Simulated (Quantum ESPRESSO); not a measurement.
## GaP: electronic free energy of the static lattice less the lowest against volume, fitted and tested on a withheld row

System: GaP, 1 Ga and 1 P in the cell, space group F-43m. From the study “GaP (F-43m): the optical phonon under strain”.

Method: DFT PBE, scalar-relativistic, plane waves, GBRV ultrasoft pseudopotentials (Quantum ESPRESSO 7.5). Settings shared by all rows: cutoff 55 Ry, 8×8×8 k-mesh, fixed occupations, SCF threshold 1.00e-12 Ry.

Each row is one run; the cell is scaled evenly and the fractional positions agree within 0.0002.

The table, with one value held back (times on 4 MPI ranks of Intel Xeon Platinum 8375C at 2.90GHz (Ice Lake), shared host):

```csv
volume (Å³/atom),electronic free energy of the static lattice less the lowest (meV/atom),time
19.57,21.88,8.8 s
20.194,?,8.3 s
20.819,0.00,8.2 s
21.444,3.52,8.6 s
22.068,14.74,9 s
```

Q: What electronic free energy of the static lattice less the lowest should the row at volume = 20.194 Å³/atom hold? Fit a suitable law to the other rows.

**Law.** Energy against volume follows the Birch–Murnaghan form, which is a polynomial in the Eulerian strain: second order (which fixes B′ at 4), a parabola in t = (V/20.819)^(−2/3) − 1. In symbols, E = c0 + c1 t + c2 t², with electronic free energy of the static lattice less the lowest in meV/atom.

**Fit.** Least squares on 4 rows gives c0 = 0.027145, c1 = 43.504 and c2 = 11289.4.

```csv
volume (Å³/atom),t,computed,fit,computed − fit
19.57,0.042108,21.88,21.876,0.004
20.819,0,0.00,0.027,-0.027
21.444,-0.019526,3.52,3.482,0.038
22.068,-0.038097,14.74,14.755,-0.015
```

The slope vanishes at t = -0.001927, so the minimum lies at V = 20.819 × (1 + t)^(−3/2) = 20.88 Å³/atom. There B = V d²E/dV² = (4/9)(1 + t)² (d²E/dt²) / V = 76.7 GPa.

**Prediction.** At volume = 20.194 Å³/atom, t = 0.020528, so the law predicts 5.678 meV/atom. The computed value is 5.57 meV/atom, 0.108 below the prediction. The row lies between fitted rows, so this is an interpolation.

[Host names and launcher messages were left out of these logs when they were recorded.]

[Logs are printed without paths, hosts, clocks, repeated set-up lines and the standing remarks that a program may print on its own settings, such as how far it seeks lower states.]

[Hosts, paths, dates, database ids (printed as entryN), source tags and the programs' standing remarks are cut or masked in the printed files.]
